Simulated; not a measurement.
## As_S-Pd_Ga in Ga2S3 (Cc), charge 0

Aim: the structure, spin and electronic states of As_S-Pd_Ga in Ga2S3 (Cc) with charge 0. The model is a cell of 40 host atoms with 1 S and 1 Ga taken out and 1 As and 1 Pd put in.

Program: an electronic-structure code. Level of theory: plane-wave PAW DFT, LDA; relaxation and single points of a defect supercell. Results are calculated unless marked as measured.

Most raw output is cut from this account.

### Step 1. The starting structure

The cell holds 40 atoms: 15 Ga, 1 Pd, 23 S and 1 As. Its edges and angles: a = 9.365 Å, b = 9.454 Å, c = 12.612 Å, α = 47.6°, β = 89.7°, γ = 84.2°. It derives from Ga2S3 (space group Cc). Nearest the centre at fractional (0.606, 0.337, 0.641): Pd16 at 1.08 Å, As36 at 1.12 Å, Ga7 at 2.67 Å, S32 at 2.84 Å, S24 at 2.89 Å, S28 at 2.92 Å, S20 at 3.41 Å, Ga2 at 3.52 Å.

Known beforehand: the electronic dielectric constant, principal values (6.44, 6.55, 6.71), and the static one, principal values (8.73, 9.36, 13.44), computed on the host (DFPT, LDA).

The cell's shortest repeat is 9.4 Å.

### Step 2. Relaxation, LDA

Each atom starts 0.08 Å or so off its site in a random direction. Forces are taken at the zone centre alone.

The input, q0.relax/input.yaml:

```yaml
crystal:
  lattice:
    - [-3.55672039, 6.29346998, 5.95333938]
    - [7.37331524, 0.0, 5.91756461]
    - [10.93003563, 6.29346998, -0.03577476]
  atoms:
    - { symbol: Ga, position: [0.32585055, 0.05484746, 0.24248545] }
    - { symbol: Ga, position: [0.32585055, 0.05484746, 0.74248545] }
    - { symbol: Ga, position: [0.82585055, 0.55484746, 0.24248545] }
    - { symbol: Ga, position: [0.82585055, 0.55484746, 0.74248545] }
    - { symbol: Ga, position: [0.00751455, 0.87318346, 0.42414945] }
    - { symbol: Ga, position: [0.00751455, 0.87318346, 0.92414945] }
    - { symbol: Ga, position: [0.50751455, 0.37318346, 0.42414945] }
    - { symbol: Ga, position: [0.50751455, 0.37318346, 0.92414945] }
[... 28 atom lines left out ...]
    - { symbol: S, position: [0.21313249, 0.30311219, 0.203386] }
    - { symbol: S, position: [0.21313249, 0.30311219, 0.703386] }
    - { symbol: S, position: [0.71313249, 0.80311219, 0.203386] }
    - { symbol: S, position: [0.71313249, 0.80311219, 0.703386] }
  supercell: [1, 1, 1]
  defects:
    - { substitution: { at: 35, symbol: As } }
    - { substitution: { at: 15, symbol: Pd } }
basis:
  ecutwfc: 420
  xc_grid: 2
hamiltonian:
  xc: lda
kpoints:
  mp_grid: { grid: [1, 1, 1] }
scf:
  occupations: { method: fixed }
  max_iter: 60
output:
  forces: true
  charged_corrections:
    epsilon: [[6.45, 0.0, -0.06], [0.0, 6.55, 0.0], [-0.06, 0.0, 6.7]]
    static_epsilon: [[9.5, 0.0, -1.74], [0.0, 9.36, 0.0], [-1.74, 0.0, 12.67]]
    defect_position: [0.605688, 0.336984, 0.640675]
relax:
  f_tol: 0.02
  max_steps: 80
  random_displacement: { amplitude: 0.08, seed: 5219 }
checkpoint:
  write: "../q0.relax.run"
  compress: false
  write_wavefunctions: true
  write_every: 100000
```

Run with:

```
$ dft run input.yaml --threads 4 --pin off --max-ram 6594MiB --backend cpu --events-out ev --progress --plain --runs-dir out
```

Run time: 33 s. Hardware: 4 threads of Arm Neoverse V2, shared host; peak memory 0.95 GiB.

Step by step:

```
step  energy less that of the first step (eV)  largest force component (eV/Å)
   1                                   0.0000                          2.8535
   2                                  -1.9014                          0.7370
   3                                  -2.2356                          0.3320
   4                                  -2.4121                          0.3283
   5                                  -2.5164                          0.3142
   6                                  -2.6288                          0.2336
   7                                  -2.7038                          0.2820
   8                                  -2.7209                          0.3406
   9                                  -2.7738                          0.0729
  10                                  -2.7790                          0.0435
  11                                  -2.7813                          0.0188
```

The atoms that moved most (Å, from the sites as typed, ahead of the random displacement, the mean shift of all atoms taken out):

```
atom      dx      dy      dz  length
As36   0.648  -0.175  -0.618   0.913
 S38  -0.271   0.203   0.189   0.388
 S28  -0.294   0.017  -0.091   0.308
 S24  -0.038  -0.266   0.150   0.308
 Ga2  -0.249   0.085  -0.110   0.285
 S30   0.224   0.067  -0.014   0.234
Ga11  -0.186  -0.097   0.049   0.215
 S18  -0.078  -0.136  -0.075   0.174
```

Final coordinates:

```xyz
40
Lattice="-3.5567 6.2935 5.9533 7.3733 0.0000 5.9176 10.9300 6.2935 -0.0358" Properties=species:S:1:pos:R:3 pbc="T T T"
Ga    1.7673    3.6159    2.2811
Ga    7.1086    6.8100    2.1253
Ga    3.8469    6.7320    8.1654
Ga    9.3647    9.8212    8.2417
Ga   10.9992    2.7493    5.2178
Ga   16.5761    5.8192    5.2133
Ga    5.7046    5.8166    5.1282
Ga   11.0776    9.1021    5.2323
Ga    3.6745    0.6445    2.2035
Ga    9.0598    3.8506    2.2890
Ga    5.3806    3.6566    8.1836
Ga   11.0323    6.8640    8.1003
Ga    7.2621    2.4763    5.2366
Ga   12.9299    5.6390    5.1296
Ga    1.9488    5.7996    5.1387
Pd    7.2803    8.8338    5.0376
S    -0.1085    2.5263    2.9831
S     5.3669    5.5197    2.8405
S     1.9189    5.7331    8.8835
S     7.3111    8.9247    8.8963
S     9.0370    3.7724    5.8946
S    14.6657    6.9347    5.7955
S     3.8089    6.9440    5.8696
S     9.0933    9.8137    6.0243
S     7.2269    2.6243    2.9416
S    12.7697    5.7362    2.8691
S     9.0723    5.8543    8.7521
S    14.3004    8.9514    8.6956
S     5.3906    3.6143    5.8699
S    11.1317    6.8681    5.8144
S     0.0132    6.8276    5.8659
S     5.4230   10.0094    6.0039
S     7.4559    0.4670    6.0680
S    12.8035    3.6560    6.0475
S     1.9704    3.7896    5.9951
As    8.0308    6.6448    5.3928
S     3.5667    2.6489    3.0820
S     8.8906    5.9719    3.2237
S     5.6495    5.7301    8.8983
S    11.1073    8.8128    9.1041
```

The largest force component ends at 0.0188 eV/Å, within the tolerance of 0.02 eV/Å. The energy fell by 2.78 eV, counted from the randomly displaced start.

Neighbours of the ideal centre at the end:

```
atom  distance (Å)
Pd16         1.129
As36         1.400
 Ga7         2.639
 S24         2.679
 S32         2.919
 S28         3.037
 S38         3.387
 S20         3.491
```

Among the atoms that came to bonding distance: S38–As36 2.43 Å (from 3.62).

### Step 3. Single point on the relaxed structure

Defect states can disperse in a cell of this size, so the energy is taken again at a 2×2×2 shifted mesh, on the relaxed structure. This run also reports how far each state near the gap is spread.

The sampling is now a 2×2×2 shifted mesh.

The input, q0.point/input.yaml:

```yaml
crystal:
  checkpoint: "../q0.relax.run"
  host: checkpoint
basis:
  ecutwfc: 420
  xc_grid: 2
hamiltonian:
  xc: lda
kpoints:
  mp_grid: { grid: [2, 2, 2], shift: [0.5, 0.5, 0.5] }
scf:
  occupations: { method: fermi_dirac, width: 0.01 }
  max_iter: 60
output:
  forces: true
  eigenvalues: true
  charged_corrections:
    epsilon: [[6.45, 0.0, -0.06], [0.0, 6.55, 0.0], [-0.06, 0.0, 6.7]]
    static_epsilon: [[9.5, 0.0, -1.74], [0.0, 9.36, 0.0], [-1.74, 0.0, 12.67]]
    defect_position: [0.605688, 0.336984, 0.640675]
  eigenstates: { localisation: true }
  populations: true
  band_densities: [{ bands: [v1, v1] }, { bands: [c1, c1] }]
  write_density: true
  write_potential: true
  volumetric_format: npy
checkpoint:
  write: "../q0.point.run"
  compress: false
  write_wavefunctions: false
  write_every: 100000
```

Run time: 46 s. Hardware: 4 threads; peak memory 3.4 GiB.

Under LDA at a 2×2×2 shifted mesh the largest force component on this structure is 0.31 eV/Å, so it isn't at rest in these settings.

States next to the filling edge at the first k-point, on the run's own zero (eigenstates.tsv). The participation number counts the atoms that a state is spread over, of 40; bands count from 0.

```
spin  band  energy (eV)  occupation  participation  largest share on  share
both   177        5.707        2.00           14.4              Pd16   0.15
both   178        5.766        2.00           14.5              Pd16   0.16
both   179        5.871        2.00           12.6               S39   0.18
both   180        5.955        2.00           11.4               S40   0.22
both   181        6.088        2.00            8.5               S37   0.25
both   182        6.572        2.00            9.7              Pd16   0.25
both   183        7.366        0.00            6.7              Pd16   0.27
both   184        7.979        0.00            6.5              As36   0.32
both   185        8.635        0.00           27.2               Ga7   0.09
both   186        8.809        0.00           31.1              Ga11   0.06
both   187        8.865        0.00           33.0               S18   0.05
```

Under LDA at the first k-point of a 2×2×2 shifted mesh, the highest filled state is spread over 10 of 40 atoms, and the lowest empty one, 0.79 eV above it, is spread over 7 of 40 atoms.

Löwdin populations of the atoms near the centre, and their excess over far atoms of the same element, which can also hold differences between inequivalent host sites (the log counts sites from 0):

```
atom  distance from the centre (Å)  electrons  excess
Pd16                          1.13     17.154       -
As36                          1.40     14.889       -
 Ga7                          2.64     12.878   0.120
 S24                          2.68      6.210   0.109
 S32                          2.92      6.257   0.157
 S28                          3.04      6.186   0.086
 S38                          3.39      6.047  -0.054
 S20                          3.49      6.074  -0.026
```

Smooth density of the highest filled band in the ac plane at fractional y = 0.337, through the centre, with atoms of Ga and S within 0.45 Å of it.

Values in units of 1e-2 Å⁻³, 13 rows by 16 columns, each cell a mean:
```
0.1 0.0 0.0 0.0 0.0 0.0 0.0 0.1 0.3 0.4 1.0 1.2 0.7 0.2 0.0 0.0
0.0 0.0 0.0 0.0 0.0 0.0 0.0 0.0 0.1 0.3 1.6 3.8 1.6 0.3 0.0 0.0
0.0 0.0 0.0 0.0 0.0 0.0 0.0 0.1 0.2 0.8 3.0 4.5 2.2 0.3 0.0 0.0
0.0 0.0 0.0 0.0 0.0 0.0 0.0 0.1 0.4 0.6 0.6 1.4 0.8 0.1 0.0 0.1
0.1 0.0 0.0 0.0 0.1 0.1 0.2 0.9 1.1 0.4 0.8 1.6 0.4 0.1 0.3 0.2
0.1 0.0 0.0 0.0 0.1 0.2 0.9 2.1 1.7 0.4 0.0 0.1 0.0 0.1 0.2 0.1
0.0 0.0 0.0 0.0 0.0 0.1 0.7 1.4 1.3 0.7 0.1 0.0 0.0 0.0 0.0 0.0
0.0 0.0 0.0 0.0 0.0 0.0 0.1 0.2 0.1 0.1 0.1 0.1 0.1 0.0 0.0 0.0
0.0 0.0 0.0 0.0 0.0 0.0 0.0 0.0 0.0 0.1 0.2 0.2 0.1 0.0 0.0 0.0
0.0 0.0 0.1 0.1 0.0 0.0 0.0 0.0 0.0 0.0 0.0 0.1 0.0 0.0 0.0 0.0
0.0 0.1 0.2 0.2 0.4 0.1 0.0 0.1 0.3 0.2 0.1 0.0 0.0 0.0 0.0 0.0
0.0 0.0 0.1 0.3 0.3 0.1 0.0 0.2 0.5 0.7 0.4 0.1 0.0 0.0 0.0 0.0
0.0 0.0 0.0 0.0 0.0 0.0 0.0 0.1 0.3 0.4 0.2 0.1 0.0 0.0 0.0 0.0
```
Columns run along a (9.4 Å), rows up along c (12.6 Å). Atoms in or near the plane, at fractional coordinates: Ga at (0.49, 0.43), Ga at (0.52, 0.93), Ga at (0.01, 0.09), Ga at (0.02, 0.59), S at (0.71, 0.39), S at (0.71, 0.85), S at (0.22, 0.20), S at (0.25, 0.70).

Smooth density of the lowest empty band in the ac plane at fractional y = 0.337, through the centre, with atoms of Ga and S within 0.45 Å of it.

Ten even steps from '_' (0.00 Å⁻³) to '@' (0.11 Å⁻³), each cell a mean:
```
____________________________________....____________
__________________________________..----::..________
__________________________________..==**--..________
______________________________..::--......__________
______________________________..==##**--____________
__________________________________......____________
____________________..::----..__..::::______________
____________________..==%%%%==....====::____________
____________________..--%%@@**::..::--::..__________
________________________::====--::::....____________
__________________________..........________________
____________________________________________________
____________________________________________________
____________________________________________________
____________________________________________________
____________________________________________________
____________________________________________________
____________________________________________________
____________________________________________________
____________________________________________________
____________________________________________________
____________________________________________________
____________________________________________________
____________________________________________________
```
Columns run along a (9.4 Å), rows up along c (12.6 Å). Atoms in or near the plane, at fractional coordinates: Ga at (0.49, 0.43), Ga at (0.52, 0.93), Ga at (0.01, 0.09), Ga at (0.02, 0.59), S at (0.71, 0.39), S at (0.71, 0.85), S at (0.22, 0.20), S at (0.25, 0.70).

Valence density in the ac plane at fractional y = 0.337, through the centre, with atoms of Ga and S within 0.45 Å of it. It is the smooth field of the valence electrons, not physical close to the nuclei.

Ten steps, logarithmic in the rise over the least value, from '0' (0 e/Å³) to '9' (22 e/Å³), each cell a mean:
```
22210000001258731000000001
23221000001268742211100001
22210000001123323333210001
01000000000000123323321000
00000000000000012333310000
00000111100000012222100000
00012333211111112211000000
22123333322222223221000001
76423333322233222210000123
99521222111222211000000125
55210000001111100000000013
12110000001123210000000001
22210000001478521000000001
23321000011478522222110001
22210000001133223333310001
01100000000000113333321000
00000000000000012232210000
00001111000000001111000000
00123333100000011110000000
22233333210001222210000011
86333333200012332210000125
98322221100012232100000137
54210000000012221100000113
22100000000122221000000001
```
Columns run along a (9.4 Å), rows up along c (12.6 Å). Atoms in or near the plane, at fractional coordinates: Ga at (0.49, 0.43), Ga at (0.52, 0.93), Ga at (0.01, 0.09), Ga at (0.02, 0.59), S at (0.71, 0.39), S at (0.71, 0.85), S at (0.22, 0.20), S at (0.25, 0.70).

### Step 4. A variation

The first relaxation is repeated from undisplaced atoms, with a change in its input.

The input, q0.try0/input.yaml:

```yaml
crystal:
  lattice:
    - [-3.55672039, 6.29346998, 5.95333938]
    - [7.37331524, 0.0, 5.91756461]
    - [10.93003563, 6.29346998, -0.03577476]
  atoms:
    - { symbol: Ga, position: [0.32585055, 0.05484746, 0.24248545] }
    - { symbol: Ga, position: [0.32585055, 0.05484746, 0.74248545] }
[... 4 atom lines left out ...]
    - { symbol: Ga, position: [0.50751455, 0.37318346, 0.42414945] }
[... 2 atom lines left out ...]
    - { symbol: Ga, position: [0.00622654, 0.36634124, 0.5899549] }
[... 5 atom lines left out ...]
    - { symbol: Ga, position: [0.6600451, 0.21252269, 0.74377346] }
[... 3 atom lines left out ...]
    - { symbol: S, position: [0.86668564, 0.62744269, 0.5318608] }
[... 2 atom lines left out ...]
    - { symbol: S, position: [0.7181392, 0.27598912, 0.38331436] }
    - { symbol: S, position: [0.7181392, 0.27598912, 0.88331436] }
[... 3 atom lines left out ...]
    - { symbol: S, position: [0.54362579, 0.94373242, 0.87583688] }
[... 1 atom line left out ...]
    - { symbol: S, position: [0.37416312, 0.61319509, 0.70637421] }
[... 1 atom line left out ...]
    - { symbol: S, position: [0.87416312, 0.11319509, 0.70637421] }
[... 3 atom lines left out ...]
    - { symbol: S, position: [0.546614, 0.46963067, 0.53686751] }
[... 1 atom line left out ...]
    - { symbol: S, position: [0.21313249, 0.30311219, 0.703386] }
[... 1 atom line left out ...]
    - { symbol: S, position: [0.71313249, 0.80311219, 0.703386] }
  supercell: [1, 1, 1]
  defects:
    - { substitution: { at: 35, symbol: As } }
    - { substitution: { at: 15, symbol: Pd } }
basis:
  ecutwfc: 420
  xc_grid: 2
hamiltonian:
  xc: lda
kpoints:
  mp_grid: { grid: [1, 1, 1] }
scf:
  occupations: { method: fermi_dirac, width: 0.01 }
  max_iter: 60
output:
  forces: true
  charged_corrections:
    epsilon: [[6.45, 0.0, -0.06], [0.0, 6.55, 0.0], [-0.06, 0.0, 6.7]]
    static_epsilon: [[9.5, 0.0, -1.74], [0.0, 9.36, 0.0], [-1.74, 0.0, 12.67]]
    defect_position: [0.605688, 0.336984, 0.640675]
relax:
  f_tol: 0.02
  max_steps: 40
  escape_saddle: false
```

It took 36 s on 4 threads; peak memory 0.92 GiB; 2.2 min of CPU time.

The change under test: symmetric start. Keys that steer the run, such as step limits, occupations and the start, can differ too, as the input shows.

Step by step:

```
step  energy less that of the first step (eV)  largest force component (eV/Å)
   1                                   0.0000                          2.4404
   2                                  -0.6741                          0.8638
   3                                  -0.8897                          0.3661
   4                                  -1.0044                          0.3739
   5                                  -1.1155                          0.2576
   6                                  -1.1903                          0.3713
   7                                  -1.1789                          0.3369
   8                                  -1.2434                          0.0990
   9                                  -1.2408                          0.3321
  10                                  -1.2548                          0.0406
  11                                  -1.2577                          0.0331
  12                                  -1.2582                          0.0101
```

Relaxation steps 7, 9 were tried and not accepted.

The atoms that moved most (Å):

```
atom      dx      dy      dz  length
As36   0.647  -0.170  -0.622   0.913
 S38  -0.267   0.202   0.188   0.383
 S28  -0.292   0.014  -0.093   0.307
 S24  -0.035  -0.264   0.152   0.307
 Ga2  -0.247   0.083  -0.110   0.283
 S30   0.221   0.064  -0.015   0.230
Ga11  -0.186  -0.096   0.049   0.215
 S18  -0.080  -0.137  -0.077   0.176
```

Final coordinates:

```xyz
40
Lattice="-3.5567 6.2935 5.9533 7.3733 0.0000 5.9176 10.9300 6.2935 -0.0358" Properties=species:S:1:pos:R:3 pbc="T T T"
Ga    1.7713    3.6156    2.2847
Ga    7.1142    6.8064    2.1278
Ga    3.8504    6.7304    8.1662
Ga    9.3692    9.8179    8.2474
Ga   11.0036    2.7478    5.2231
Ga   16.5789    5.8170    5.2140
Ga    5.7091    5.8209    5.1257
Ga   11.0810    9.0992    5.2348
Ga    3.6768    0.6415    2.2067
Ga    9.0663    3.8481    2.2917
Ga    5.3848    3.6556    8.1860
Ga   11.0337    6.8621    8.1027
Ga    7.2682    2.4783    5.2380
Ga   12.9311    5.6365    5.1321
Ga    1.9498    5.7986    5.1423
Pd    7.2894    8.8383    5.0381
S    -0.1045    2.5258    2.9865
S     5.3690    5.5179    2.8407
S     1.9216    5.7316    8.8864
S     7.3161    8.9215    8.9025
S     9.0432    3.7735    5.8975
S    14.6671    6.9297    5.7986
S     3.8126    6.9439    5.8708
S     9.1001    9.8146    6.0290
S     7.2313    2.6227    2.9440
S    12.7709    5.7339    2.8719
S     9.0725    5.8543    8.7561
S    14.3054    8.9474    8.6964
S     5.3978    3.6188    5.8734
S    11.1320    6.8645    5.8162
S     0.0138    6.8267    5.8691
S     5.4298   10.0094    6.0083
S     7.4519    0.4714    6.0765
S    12.8104    3.6530    6.0492
S     1.9755    3.7873    5.9949
As    8.0334    6.6488    5.3922
S     3.5694    2.6461    3.0832
S     8.8983    5.9699    3.2250
S     5.6462    5.7269    8.9112
S    11.1143    8.8109    9.1056
```

With the change (symmetric start) the relaxation ends 0.001 eV below the first, level with it.

From the caveats of place-levels on the LDA run of this state at a 2×2×2 shifted mesh, each cut to its opening words:

- charge 0: its sublattices stand up to 0.1001 Å off the host's, which by the two runs' forces adds about -0.02 eV to its energy against the host's, and moves the band [...]
- charge 0: its displacements don't fall off away from the defect: farther atoms stand 0.082 Å off the host's places

The relaxation ends 31 meV an atom lower, with a largest force component of 0.010 eV/Å.

### Step 5. Outcome

```yaml
charge: 0
total_moment: none, the run has no spin polarisation
energy_gained_in_the_first_finished_relaxation_of_this_state_as_set_up: 2.78 eV, from the randomly displaced start
largest_displacement_from_the_ideal_sites: 0.91 Å
atoms_nearest_to_the_centre: Pd 1.13, As 1.40, Ga 2.64, S 2.68, S 2.92, S 3.04 Å
highest_filled_state_at_the_first_k_point: spread over 10 of 40 atoms
lowest_empty_state_at_the_first_k_point: 0.79 eV above it, spread over 7 of 40 atoms
```

What this shows: At charge 0 the cell relaxes by 2.78 eV from its start (a figure that depends in part on that start) in its first finished relaxation; after the last one (LDA) atoms stand up to 0.91 Å from the ideal sites; at the first k-point the highest filled state is spread over 10 of 40 atoms and the lowest empty one lies 0.79 eV above it. place-levels (LDA) holds charge 0 at 0 μB, and puts (+1/0) at 0.04 eV and (0/−1) at 1.16 eV above the valence top, with a gap of 1.82 eV. The energy fell by 2.781 eV from the randomly displaced start; against the sites as typed, As36 ends farthest off, by 0.91 Å, once the mean shift is taken out. With the change (symmetric start) the relaxation ends 0.001 eV below the first, level with it. Filled and empty levels lie under 1 eV apart, and no spin-polarised run was made, so a triplet could lie lower. What this leaves open: LDA makes the gap too small and tends to spread out bound carriers; spin–orbit coupling, which can matter with heavy atoms, is left out; force components of up to 0.31 eV/Å remain in a run at the final settings.

[Logs are printed without paths, hosts, clocks, repeated set-up lines and the standing remarks that a program may print on its own settings, such as how far it seeks lower states.]

[Hosts, paths, dates, database ids (printed as entryN), source tags and the programs' standing remarks are cut or masked in the printed files.]

[A defect's name tells the site on which it was built; relaxed atoms can leave that site.]

[For some hosts the program warned that the k-mesh of the response run may be too coarse for force constants and the static dielectric constant; such warnings are not shown here.]
